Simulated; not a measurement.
# Cs2InAgBr6 (Fm-3m): the dielectric response by several routes, part 2 of 2

Wanted: ε∞ of Cs2InAgBr6 (Fm-3m) from perturbation theory, a sum over states and the RPA step of G0W0, with cost.

Linear response on r2SCAN, plane waves, PAW. Known limits of the many-body steps: not at the basis limit; d shell near the gap, gap tends to lie low; no spin-orbit coupling; coarse k mesh.

So far. Step 2 (Response to a homogeneous field): One over ε∞ averages 0.24, near the quarter of exact exchange in PBE0. Step 3 (Independent-particle spectrum): The sum gives ε∞ = 4.31 without local fields.

In doubt: one-shot GW on d or f shells is unsure (step 4), so the values of those runs are not to be relied on.

## (3) Independent-particle spectrum (continued)

Level of this step: independent-particle optics on r2SCAN, plane waves, PAW.

Independent particles, no local fields, Gaussian width 0.2 eV. ε₁, xx=yy=zz against photon energy:

photon energy (eV), ε₁, xx=yy=zz and a bar from the least value:
```
        0       4.30 ##########################
        1       4.50 ###########################
        2       5.03 ##############################
        3       4.75 #############################
        4       4.11 #########################
        5       4.79 #############################
        6       3.89 ########################
        7       3.69 #######################
        8       2.52 #################
        9       1.03 ##########
       10       1.20 ##########
       11       1.10 ##########
       12       0.07 #####
       13       1.05 ##########
       14       0.57 #######
       15      -0.66 #
       16      -0.85 
       17      -0.19 ###
       18      -0.16 ####
       19      -0.01 ####
       20       0.08 #####
       21       0.20 #####
       22       0.26 ######
       23       0.33 ######
       24       0.40 ######
       25       0.39 ######
```

## (4) RPA screening from the G0W0 run

Now the one-shot GW correction: screening in the RPA, then the self-energy of the levels asked for.

This step: G0W0 on r2SCAN, plane waves, PAW.

File input.yaml:

```yaml
crystal:
  lattice:
    - [0.0, 5.5, 5.5]
    - [5.5, 0.0, 5.5]
    - [5.5, 5.5, 0.0]
  atoms:
    - { symbol: Cs, position: [0.75, 0.75, 0.75] }
    - { symbol: Cs, position: [0.25, 0.25, 0.25] }
    - { symbol: In, position: [0.0, 0.0, 0.0] }
    - { symbol: Ag, position: [0.5, 0.5, 0.5] }
    - { symbol: Br, position: [0.755241594, 0.244758406, 0.244758406] }
    - { symbol: Br, position: [0.244758406, 0.244758406, 0.755241594] }
    - { symbol: Br, position: [0.244758406, 0.755241594, 0.755241594] }
    - { symbol: Br, position: [0.244758406, 0.755241594, 0.244758406] }
    - { symbol: Br, position: [0.755241594, 0.244758406, 0.755241594] }
    - { symbol: Br, position: [0.755241594, 0.755241594, 0.244758406] }
kpoints:
  mp_grid: { grid: [2, 2, 2] }
hamiltonian:
  xc: r2scan
scf:
  occupations: { method: fixed }
gw:
  n_empty_bands: 993
  ecut_chi: 120.0
  qp_bands: [v3, c3]
  qp_kpoints: band_edges
  screening: { model: contour_deformation }
```

Run with:

```bash
> dft run input.yaml --threads 3 --pin off --max-ram 92160MiB --backend cuda --events-out ev --progress --plain --runs-dir out --devices 1 --max-vram 13GiB
```

Numbers of over 12 decimals in the logs are rounded to 6 here.

The program printed:

```text
GPUs: using 1 of 1 available (devices: 1).
[...]
GPU FFT provider: cuFFT
GPU libraries: cuBLAS 13.8.2, cuFFT 12.4.0, cuSOLVER 12.3.4
Crystal: 10 atoms, lattice volume = 332.750 Å³
Basis set: ecut = 500 eV, 8393 PW (Γ), exchange–correlation on 240×240×240 points (64 copies of the dense FFT grid, shifted against one another)
Bands: 56, of which v1, the nominal top of the filled ones, is band 46 counted from 1 (45 counted from 0)
[...]
1    45      3.2080   -24.6490     3.0201   -20.9230  0.7482     2.4802     2.5021  root
[...]
2    46      3.7398   -26.4786     2.9411   -22.9743  0.7517     3.1655     3.1766  root
     2    47      7.0782   -13.7846    -3.3926   -17.6901  0.7675     7.5737     7.5909  root
     2    48      9.6631   -10.0615    -4.7081   -15.2429  0.7325    10.1271    10.1365  root
     2    49      9.9842    -7.3327    -4.1498   -11.7824  0.7800    10.2857    10.2840  root
[key lines of the parts left out:]
SCF converged after 7 iterations
Free energy (F): -41358.356655 eV
Fermi energy:    3.746470 eV
```

Elapsed: 32 s, on 1 × NVIDIA H100 80GB HBM3 (shared by 6 runs) with 3 threads of AMD EPYC 7R13 (Zen 3), shared host; peak memory 3 GiB; 43 s of CPU time.

Numbers from this step:

```
bands summed                                 : 1039
RPA ε∞ on this mesh (eigenvalues)            : 4.730, 4.730, 4.730
plane waves in the screening matrix          : 965
G0W0 gap on the mesh                         : 1.592 eV
k of the valence top                         : 0, 0, 0
k of the conduction bottom                   : 0, 0, 0
starting gap on the mesh                     : 0.7060 eV
least direct G0W0 gap on the computed points : 1.592 eV
```

The gap on the mesh goes from 0.71 eV to 1.59 eV, a correction of +0.89 eV. Between the two edge states, bare exchange in place of the xc potential would open the gap by 7.37 eV, and correlation takes back 6.48 eV.

Mean over the mesh in bins of 0.25 1/Å. Table of static inverse dielectric function, diagonal by length of q+G:

| length of q+G (Å⁻¹) | static inverse dielectric function, diagonal |
| --- | --- |
| 0.53 | 0.367 |
| 0.81 | 0.429 |
| 0.96 | 0.474 |
| 1.25 | 0.538 |
| 1.48 | 0.599 |
| 1.75 | 0.654 |
| 2.01 | 0.710 |
| 2.24 | 0.753 |
| 2.54 | 0.799 |
| 2.79 | 0.831 |
| 2.99 | 0.852 |
| 3.27 | 0.876 |
| 3.50 | 0.894 |
| 3.76 | 0.912 |
| 4.02 | 0.928 |
| 4.24 | 0.939 |
| 4.50 | 0.951 |
| 4.75 | 0.961 |
| 4.98 | 0.968 |
| 5.23 | 0.975 |
| 5.46 | 0.980 |

## (5) The values together

Times are wall times on 1 × NVIDIA H100 80GB HBM3 (shared by 6 runs) with 3 threads of AMD EPYC 7R13 (Zen 3), shared host, good to a factor of about two.

| method | mesh | ε∞, low | middle | high | mean | time |
| --- | --- | --- | --- | --- | --- | --- |
| perturbation theory (local fields and xc kernel) | 4×4×4 (response on 64 points) | 4.12 | 4.12 | 4.12 | 4.12 | 1.8 min |
| sum over states (no local fields) | 4×4×4 | 4.31 | 4.31 | 4.31 | 4.31 | 59 s |
| RPA with local fields, on the GW mesh | 2×2×2 | 4.73 | 4.73 | 4.73 | 4.73 | 32 s |

## (6) Outcome

```json
{"perturbation theory (local fields and xc kernel)": "4.12, 4.12, 4.12", "sum over states (no local fields)": "4.31, 4.31, 4.31", "RPA with local fields, on the GW mesh": "4.73, 4.73, 4.73"}
```

What this shows: Mean Born effective charge: Cs1 1.33, In3 3.78, Ag4 1.45, Br5 -1.32 e. Distinct peaks of the ε₂, xx=yy=zz stand at 3.2, 5.2, 8.5 and 13.9 eV; the one at 8.5 eV is strongest. The most distinct maxima of the loss function, xx=yy=zz lie at 12.1, 20.1, 21.5 and 24.6 eV, the highest at 20.1 eV. The sum without local fields gives 4.31 in the mean against 4.12 by perturbation theory; local fields lower ε∞ and the xc kernel gives part of it back, though the sum also carries the error of its own mesh. The RPA values on the 2×2×2 mesh average 1.15 times those of perturbation theory (means 4.73 and 4.12). Without the xc kernel RPA should lie a little lower; it lies higher here. Perturbation theory sums its response on a denser mesh of its own, so the coarser sum of the GW run is the likely cause. r2SCAN usually puts the gap too low, which tends to raise ε∞. Ions are clamped, so the lattice part of the static constant is not in these numbers.

[Paths, hosts, dates, memory and timing lines, banners, echoed tables and standing remarks are left out of the program output.]

[Logs are printed without paths, hosts, clocks, repeated set-up lines and the standing remarks that a program may print on its own settings, such as how far it seeks lower states.]

[Runs of the session that timed out or met a known fault of the program may be left out.]

[Cells called generated may have been cut or substituted from an entry of the Crystallography Open Database or the Materials Project.]

[Hosts, paths, dates, database ids (printed as entryN), source tags and the programs' standing remarks are cut or masked in the printed files.]
